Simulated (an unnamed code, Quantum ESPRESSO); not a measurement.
# AgBr (Fm-3m): converging a phonon run, part 3 of 5

Aim: how the phonons of AgBr (Fm-3m) move with one setting, and at what cost.

Quantum ESPRESSO 7.5; DFT PBE, scalar-relativistic, plane waves, PseudoDojo norm-conserving pseudopotentials.

So far. Step 5 (Zone-centre response): The acoustic modes at Γ come out as far as 1.7 cm⁻¹ from zero, where they should vanish, a small numerical error; the Born charges miss their sum rule by 0.0053 e, which is good. Step 6 (Modes with the sum rule): The rule moves no optical mode by more than 0.1 cm⁻¹.

The database entry behind the starting cell differs from later determinations by our own check (about 0.6 % short of the room-temperature cell), so it need not match the best structure at ambient conditions.

### Step 7. A frozen mode

The atoms are moved along one mode, by 0.015 Å at most in any Cartesian component, and the restoring forces give its frequency without the response code: a check of the response kernel of this functional.

The input, frozen.in:

```
&CONTROL
  calculation = 'scf'
  prefix      = 'x'
  outdir      = './tmp'
  pseudo_dir  = './pseudo'
  tprnfor     = .true.
/
&SYSTEM
  ibrav       = 2
  celldm(1)   = 11.03466212
  nat         = 2
  ntyp        = 2
  ecutwfc     = 82.0
  occupations = 'fixed'
  nbnd        = 15
/
&ELECTRONS
  conv_thr         = 1.0d-11
  mixing_beta      = 0.7
  electron_maxstep = 100
/
ATOMIC_SPECIES
 Ag    107.8682  Ag.upf
 Br     79.9040  Br.upf
ATOMIC_POSITIONS crystal
 Ag     0.000000000   0.000000000   0.003806259
 Br     0.500000000   0.500000000   0.494862391
K_POINTS automatic
 8 8 8 0 0 0
```

Launch:

```console
> OMP_NUM_THREADS=1 mpirun -n 4 pw.x -nk 4 -in frozen.in > frozen.out
```

The log of the run:

```text
[banners, grids, parts of the stress and lines that vanish by symmetry left out]
[banner, memory and clock lines left out]
Program PWSCF v.7.5

     G-vector sticks info

     bravais-lattice index     =            2
     lattice parameter (alat)  =      11.0347  a.u.
     unit-cell volume          =     335.9055 (a.u.)^3
     number of atoms/cell      =            2
     number of atomic types    =            2
     number of electrons       =        26.00
     number of Kohn-Sham states=           15
     kinetic-energy cutoff     =      82.0000  Ry
     charge density cutoff     =     328.0000  Ry
     scf convergence threshold =      1.0E-11
     mixing beta               =       0.7000
     number of iterations used =            8  plain     mixing
     Exchange-correlation= PBE
                           (   1   4   3   4   0   0   0)

     celldm(1)=  11.034662  celldm(2)=   0.000000  celldm(3)=   0.000000
     celldm(4)=   0.000000  celldm(5)=   0.000000  celldm(6)=   0.000000

     crystal axes: (cart. coord. in units of alat)
               a(1) = (  -0.500000   0.000000   0.500000 )
               a(2) = (   0.000000   0.500000   0.500000 )
               a(3) = (  -0.500000   0.500000   0.000000 )

     reciprocal axes: (cart. coord. in units 2 pi/alat)
               b(1) = ( -1.000000 -1.000000  1.000000 )
               b(2) = (  1.000000  1.000000  1.000000 )
               b(3) = ( -1.000000  1.000000 -1.000000 )

     PseudoPot. # 1 for Ag read from file:
     ./pseudo/Ag.upf
     Pseudo is Norm-conserving + core correction, Zval = 19.0
     Using radial grid of 1538 points,  6 beta functions with:
                l(1) =   0
                l(2) =   0
                l(3) =   1
                l(4) =   1
                l(5) =   2
                l(6) =   2

     PseudoPot. # 2 for Br read from file:
     ./pseudo/Br.upf
     Pseudo is Norm-conserving + core correction, Zval =  7.0
     Using radial grid of 1098 points,  6 beta functions with:
                l(1) =   0
                l(2) =   0
                l(3) =   1
                l(4) =   1
                l(5) =   2
                l(6) =   2

     atomic species   valence    mass     pseudopotential
     Ag               19.00   107.86820     Ag( 1.00)
     Br                7.00    79.90400     Br( 1.00)

      4 Sym. Ops. (no inversion) found

   Cartesian axes

     site n.     atom                  positions (alat units)
         1        Ag     tau(   1) = (  -0.0019031   0.0019031   0.0000000  )
         2        Br     tau(   2) = (  -0.4974312   0.4974312   0.5000000  )

     number of k points=    95
                       cart. coord. in units 2pi/alat
        k(    1) = (   0.0000000   0.0000000   0.0000000), wk =   0.0039062
        k(    2) = (  -0.1250000   0.1250000  -0.1250000), wk =   0.0156250
        k(    3) = (  -0.2500000   0.2500000  -0.2500000), wk =   0.0156250
        [... further k-points left out ...]

     Dense  grid:    33775 G-vectors     FFT dimensions: (  45,  45,  45)

     Initial potential from superposition of free atoms

     starting charge      25.9995, renormalised to      26.0000
     Starting wfcs are   14 randomized atomic wfcs +    1 random wfcs

     Self-consistent Calculation

     iteration #  1     ecut=    82.00 Ry     beta= 0.70
     Davidson diagonalization with overlap
     ethr =  1.00E-02,  avg # of iterations =  3.9

     Threshold (ethr) on eigenvalues was too large:
     Diagonalizing with lowered threshold

     Davidson diagonalization with overlap
     ethr =  1.08E-04,  avg # of iterations =  3.9

     total energy              =    -341.53895928 Ry
     estimated scf accuracy    <       0.02761398 Ry

     iteration #  2     ecut=    82.00 Ry     beta= 0.70
     Davidson diagonalization with overlap
     ethr =  1.06E-04,  avg # of iterations =  2.2

     total energy              =    -341.54678162 Ry
     estimated scf accuracy    <       0.01990175 Ry

     iteration #  3     ecut=    82.00 Ry     beta= 0.70
     Davidson diagonalization with overlap
     ethr =  7.65E-05,  avg # of iterations =  2.0

     total energy              =    -341.55106662 Ry
     estimated scf accuracy    <       0.00021493 Ry

     iteration #  4     ecut=    82.00 Ry     beta= 0.70
     Davidson diagonalization with overlap
     ethr =  8.27E-07,  avg # of iterations =  3.2

     total energy              =    -341.55112315 Ry
     estimated scf accuracy    <       0.00002271 Ry

     iteration #  5     ecut=    82.00 Ry     beta= 0.70
     Davidson diagonalization with overlap
     ethr =  8.74E-08,  avg # of iterations =  2.0

     total energy              =    -341.55112593 Ry
     estimated scf accuracy    <       0.00000058 Ry

     iteration #  6     ecut=    82.00 Ry     beta= 0.70
     Davidson diagonalization with overlap
     ethr =  2.22E-09,  avg # of iterations =  2.1

     total energy              =    -341.55112611 Ry
     estimated scf accuracy    <       0.00000005 Ry

     iteration #  7     ecut=    82.00 Ry     beta= 0.70
     Davidson diagonalization with overlap
     ethr =  1.86E-10,  avg # of iterations =  2.1

     total energy              =    -341.55112612 Ry
     estimated scf accuracy    <          5.7E-09 Ry

     iteration #  8     ecut=    82.00 Ry     beta= 0.70
     Davidson diagonalization with overlap
     ethr =  2.18E-11,  avg # of iterations =  2.2

     total energy              =    -341.55112612 Ry
     estimated scf accuracy    <          3.5E-10 Ry

     iteration #  9     ecut=    82.00 Ry     beta= 0.70
     Davidson diagonalization with overlap
     ethr =  1.35E-12,  avg # of iterations =  2.1

     End of self-consistent calculation

          k = 0.0000 0.0000 0.0000 (  4279 PWs)   bands (ev):

   -82.5757 -46.0968 -46.0967 -46.0966  -7.3624   4.7993   4.8027   4.8073
     4.8121   4.8122   5.6555   5.6597   5.6620   8.0887  17.3340

          k =-0.1250 0.1250-0.1250 (  4210 PWs)   bands (ev):

   -82.5757 -46.0969 -46.0967 -46.0967  -7.3100   4.4338   4.4445   4.5126
     4.8497   4.8497   5.3036   6.0764   6.0776   8.8990  16.0199

     [... levels at further k-points left out ...]

     highest occupied, lowest unoccupied level (ev):     7.4009    8.0887

!    total energy              =    -341.55112612 Ry
     estimated scf accuracy    <          7.7E-12 Ry

     The total energy is the sum of the following terms:
     one-electron contribution =    -194.81069161 Ry
     hartree contribution      =     106.58180551 Ry
     xc contribution           =     -56.70785743 Ry
     ewald contribution        =    -196.61438258 Ry

     convergence has been achieved in   9 iterations

     Forces acting on atoms (cartesian axes, Ry/au):

     atom    1 type  1   force =     0.00079866   -0.00079866    0.00000000
     atom    2 type  2   force =    -0.00079866    0.00079866    0.00000000

     Total force =     0.001597     Total SCF correction =     0.000002

     XML data file, charge density, pseudopotentials, collected wavefunctions
```

Read from the output:

- gap on the k-mesh: 0.6878 eV
- frequency from the forces: 68.3 cm⁻¹
- frequency from linear response: 68.2 cm⁻¹

The forces give 68.3 cm⁻¹ against 68.2 cm⁻¹ from linear response after the sum rule.

### Step 8. Modes along a direction of q (1 0 0)

A longitudinal polar mode sets up a macroscopic field that stiffens it; the term hangs on the direction from which q goes to zero.

The input, dynmat.in:

```
&INPUT
  fildyn = 'g.dyn'
  asr    = 'simple'
  fileig = 'dynmat.eig'
  q(1)   = 1.0
  q(2)   = 0.0
  q(3)   = 0.0
/
```

Launch:

```console
> dynmat.x -in dynmat.in > dynmat.out
```

The log of the run:

```text
[banner, memory and clock lines left out]
Program DYNMAT v.7.5

     Reading Dynamical Matrix from file g.dyn
     ...Force constants read
     ...epsilon and Z* read

     Polarizability (A^3 units)
     multiply by 0.377244 for Clausius-Mossotti correction
        19.616748   -0.000000   -0.000000
        -0.000000   19.616748    0.000000
        -0.000000    0.000000   19.616748

     IR activities are in (D/A)^2/amu units

# mode   [cm-1]    [THz]      IR
    1      0.00    0.0000    0.0000
    2      0.00    0.0000    0.0000
    3      0.00    0.0000    0.0000
    4     68.16    2.0435    1.2040
    5     68.16    2.0435    1.2040
    6    115.38    3.4591    1.2040
```

Read from the output:

```
highest mode moved by the LO-TO term : 115.4 cm⁻¹
```

Zone-centre frequencies as printed; negative means imaginary. Modes:

| mode | frequency (cm⁻¹) |
| --- | --- |
| 1 | 0 |
| 2 | 0 |
| 3 | 0 |
| 4 | 68.16 |
| 5 | 68.16 |
| 6 | 115.4 |

The field moves one mode, from 68 to 115 cm⁻¹; the others stay.

### Step 9. Zone-centre response, alpha_mix 0.1

Mixing decides how fast the response converges, and should not change where it ends.

It starts from a fresh copy of the ground state of step 4.

The input, ph.in:

```
phonons
&INPUTPH
  prefix       = 'x'
  outdir       = './tmp'
  fildyn       = 's.dyn'
  tr2_ph       = 1.0d-18
  epsil        = .true.
  alpha_mix(1) = 0.1
  niter_ph     = 60
/
0.000000000000 0.000000000000 0.000000000000
```

Launch:

```console
> OMP_NUM_THREADS=1 mpirun -n 4 ph.x -nk 4 -in ph.in > ph.out
```

The log of the run:

```text
[banners, grids, parts of the stress and lines that vanish by symmetry left out]
[banner, memory and clock lines left out]
Program PHONON v.7.5

[...]
Exchange-correlation= PBE
                           (   1   4   3   4   0   0   0)
[...]
kinetic-energy cut-off    =      82.0000  Ry
     charge density cut-off    =     328.0000  Ry
     convergence threshold     =      1.0E-18
[...]
Exchange-correlation= PBE
                           (   1   4   3   4   0   0   0)
[...]
q = (   0.0000000   0.0000000   0.0000000 )
     49 Sym.Ops. (with q -> -q+G )
     G cutoff = 1011.6544  (  33775 G-vectors)     FFT grid: ( 45, 45, 45)
     number of k points=    29
[...]
Mode symmetry, O_h (m-3m)  point group:
[...]
Dielectric constant
[...]
End of electric fields calculation
          Dielectric constant in cartesian axis
          (       5.952407761       0.000000000      -0.000000000 )
          (       0.000000000       5.952407761       0.000000000 )
          (      -0.000000000       0.000000000       5.952407761 )
          Effective charges (d Force / dE) in cartesian axis without acoustic sum rule applied (asr)
           atom    1  Ag    Mean Z*:        1.54506
      Ex  (        1.54506       -0.00000       -0.00000 )
      Ey  (       -0.00000        1.54506        0.00000 )
      Ez  (       -0.00000        0.00000        1.54506 )
           atom    2  Br    Mean Z*:       -1.55038
      Ex  (       -1.55038        0.00000        0.00000 )
      Ey  (        0.00000       -1.55038       -0.00000 )
      Ez  (        0.00000       -0.00000       -1.55038 )
          Effective charges Sum: Mean:       -0.00532
[...]
Effective charges (d Force / dE) in cartesian axis with asr applied:
           atom    1  Ag    Mean Z*:        1.54772
[...]
atom    2  Br    Mean Z*:       -1.54772
[...]
Representation #   1 modes #   1   2   3
[...]
[... iterations left out ...]
      iter #  14   av.it.:  17.6
      thresh= 4.754E-10 alpha_mix =  0.100 |ddv_scf|^2 =  3.249E-18
```

The run was cut off at its time limit.

### Step 10. Linear response at Γ, alpha_mix 0.3

It starts from a fresh copy of the ground state of step 4.

ph.in, as its differences from that of step 9:

```diff
@@ -7,3 +7,3 @@
   epsil        = .true.
-  alpha_mix(1) = 0.1
+  alpha_mix(1) = 0.3
   niter_ph     = 60
```

The log of the run:

```text
[banners, grids, parts of the stress and lines that vanish by symmetry left out]
[banner, memory and clock lines left out]
Program PHONON v.7.5

[...]
Exchange-correlation= PBE
                           (   1   4   3   4   0   0   0)
[...]
kinetic-energy cut-off    =      82.0000  Ry
     charge density cut-off    =     328.0000  Ry
     convergence threshold     =      1.0E-18
[...]
Exchange-correlation= PBE
                           (   1   4   3   4   0   0   0)
[...]
q = (   0.0000000   0.0000000   0.0000000 )
     49 Sym.Ops. (with q -> -q+G )
     G cutoff = 1011.6544  (  33775 G-vectors)     FFT grid: ( 45, 45, 45)
     number of k points=    29
[...]
Mode symmetry, O_h (m-3m)  point group:
[...]
Dielectric constant
[...]
End of electric fields calculation
          Dielectric constant in cartesian axis
          (       5.952407402      -0.000000000      -0.000000000 )
          (      -0.000000000       5.952407402       0.000000000 )
          (      -0.000000000       0.000000000       5.952407402 )
          Effective charges (d Force / dE) in cartesian axis without acoustic sum rule applied (asr)
           atom    1  Ag    Mean Z*:        1.54514
      Ex  (        1.54514       -0.00000        0.00000 )
      Ey  (       -0.00000        1.54514        0.00000 )
      Ez  (        0.00000        0.00000        1.54514 )
           atom    2  Br    Mean Z*:       -1.55038
      Ex  (       -1.55038       -0.00000       -0.00000 )
      Ey  (       -0.00000       -1.55038        0.00000 )
      Ez  (       -0.00000        0.00000       -1.55038 )
          Effective charges Sum: Mean:       -0.00524
[...]
Effective charges (d Force / dE) in cartesian axis with asr applied:
           atom    1  Ag    Mean Z*:        1.54776
[...]
atom    2  Br    Mean Z*:       -1.54776
[...]
Representation #   1 modes #   1   2   3
[...]
End of self-consistent calculation
     Convergence has been achieved
     Representation #   2 modes #   4   5   6
[...]
[... iterations left out ...]
      iter #   5   av.it.:  17.3
      thresh= 2.043E-06 alpha_mix =  0.300 |ddv_scf|^2 =  6.314E-11
```

The run was cut off at its time limit.

### Step 11. Zone-centre response, alpha_mix 0.5

It starts from a fresh copy of the ground state of step 4.

ph.in, as its differences from that of step 10:

```diff
@@ -7,3 +7,3 @@
   epsil        = .true.
-  alpha_mix(1) = 0.3
+  alpha_mix(1) = 0.5
   niter_ph     = 60
```

The log of the run:

```text
[banners, grids, parts of the stress and lines that vanish by symmetry left out]
[banner, memory and clock lines left out]
Program PHONON v.7.5

[...]
Exchange-correlation= PBE
                           (   1   4   3   4   0   0   0)
[...]
kinetic-energy cut-off    =      82.0000  Ry
     charge density cut-off    =     328.0000  Ry
     convergence threshold     =      1.0E-18
[...]
Exchange-correlation= PBE
                           (   1   4   3   4   0   0   0)
[...]
q = (   0.0000000   0.0000000   0.0000000 )
     49 Sym.Ops. (with q -> -q+G )
     G cutoff = 1011.6544  (  33775 G-vectors)     FFT grid: ( 45, 45, 45)
     number of k points=    29
[...]
Mode symmetry, O_h (m-3m)  point group:
[...]
Dielectric constant
[...]
End of electric fields calculation
          Dielectric constant in cartesian axis
          (       5.952407647      -0.000000000       0.000000000 )
[...]
Ey  (       -0.00000        1.54507        0.00000 )
      Ez  (       -0.00000        0.00000        1.54507 )
           atom    2  Br    Mean Z*:       -1.55038
      Ex  (       -1.55038        0.00000        0.00000 )
      Ey  (        0.00000       -1.55038       -0.00000 )
      Ez  (        0.00000       -0.00000       -1.55038 )
          Effective charges Sum: Mean:       -0.00530
[...]
Effective charges (d Force / dE) in cartesian axis with asr applied:
           atom    1  Ag    Mean Z*:        1.54773
[...]
atom    2  Br    Mean Z*:       -1.54773
[...]
q = (    0.000000000   0.000000000   0.000000000 )
[...]
freq (    1) =      -0.047667 [THz] =      -1.589999 [cm-1]
     freq (    2) =      -0.047667 [THz] =      -1.589999 [cm-1]
     freq (    3) =      -0.047667 [THz] =      -1.589999 [cm-1]
     freq (    4) =       2.042906 [THz] =      68.144024 [cm-1]
     freq (    5) =       2.042906 [THz] =      68.144024 [cm-1]
     freq (    6) =       2.042906 [THz] =      68.144024 [cm-1]
[...]
Mode symmetry, O_h (m-3m)  point group:
     freq (   1-   3) =         -1.6  [cm-1]   --> T_1u G_15  G_4- I
     freq (   4-   6) =         68.1  [cm-1]   --> T_1u G_15  G_4- I
```

The highest optical mode without the LO-TO term lies at 68.1 cm⁻¹; 27 response iterations.

### Step 12. Linear response at Γ, alpha_mix 0.7

It starts from a fresh copy of the ground state of step 4.

ph.in, as its differences from that of step 11:

```diff
@@ -7,3 +7,3 @@
   epsil        = .true.
-  alpha_mix(1) = 0.5
+  alpha_mix(1) = 0.7
   niter_ph     = 60
```

The log of the run:

```text
[banners, grids, parts of the stress and lines that vanish by symmetry left out]
[banner, memory and clock lines left out]
Program PHONON v.7.5

[...]
Exchange-correlation= PBE
                           (   1   4   3   4   0   0   0)
[...]
kinetic-energy cut-off    =      82.0000  Ry
     charge density cut-off    =     328.0000  Ry
     convergence threshold     =      1.0E-18
[...]
Exchange-correlation= PBE
                           (   1   4   3   4   0   0   0)
[...]
q = (   0.0000000   0.0000000   0.0000000 )
     49 Sym.Ops. (with q -> -q+G )
     G cutoff = 1011.6544  (  33775 G-vectors)     FFT grid: ( 45, 45, 45)
     number of k points=    29
[...]
Mode symmetry, O_h (m-3m)  point group:
[...]
Dielectric constant
[...]
End of electric fields calculation
          Dielectric constant in cartesian axis
          (       5.952407232      -0.000000000      -0.000000000 )
[...]
Ey  (        0.00000        1.54509       -0.00000 )
      Ez  (        0.00000       -0.00000        1.54509 )
           atom    2  Br    Mean Z*:       -1.55037
      Ex  (       -1.55037       -0.00000       -0.00000 )
      Ey  (       -0.00000       -1.55037        0.00000 )
      Ez  (       -0.00000        0.00000       -1.55037 )
          Effective charges Sum: Mean:       -0.00529
[...]
Effective charges (d Force / dE) in cartesian axis with asr applied:
           atom    1  Ag    Mean Z*:        1.54773
[...]
atom    2  Br    Mean Z*:       -1.54773
[...]
q = (    0.000000000   0.000000000   0.000000000 )
[...]
freq (    1) =      -0.051869 [THz] =      -1.730159 [cm-1]
     freq (    2) =      -0.051869 [THz] =      -1.730159 [cm-1]
     freq (    3) =      -0.051869 [THz] =      -1.730159 [cm-1]
     freq (    4) =       2.042903 [THz] =      68.143894 [cm-1]
     freq (    5) =       2.042903 [THz] =      68.143894 [cm-1]
     freq (    6) =       2.042903 [THz] =      68.143894 [cm-1]
[...]
Mode symmetry, O_h (m-3m)  point group:
     freq (   1-   3) =         -1.7  [cm-1]   --> T_1u G_15  G_4- I
     freq (   4-   6) =         68.1  [cm-1]   --> T_1u G_15  G_4- I
```

The highest optical mode without the LO-TO term lies at 68.1 cm⁻¹, +0.0 from the run before; 26 response iterations.

(Continued in part 4 of 5.)

[Host names and launcher messages were left out of these logs when they were recorded.]

[Logs are printed without paths, hosts, clocks, repeated set-up lines and the standing remarks that a program may print on its own settings, such as how far it seeks lower states.]

[Hosts, paths, dates, database ids (printed as entryN), source tags and the programs' standing remarks are cut or masked in the printed files.]
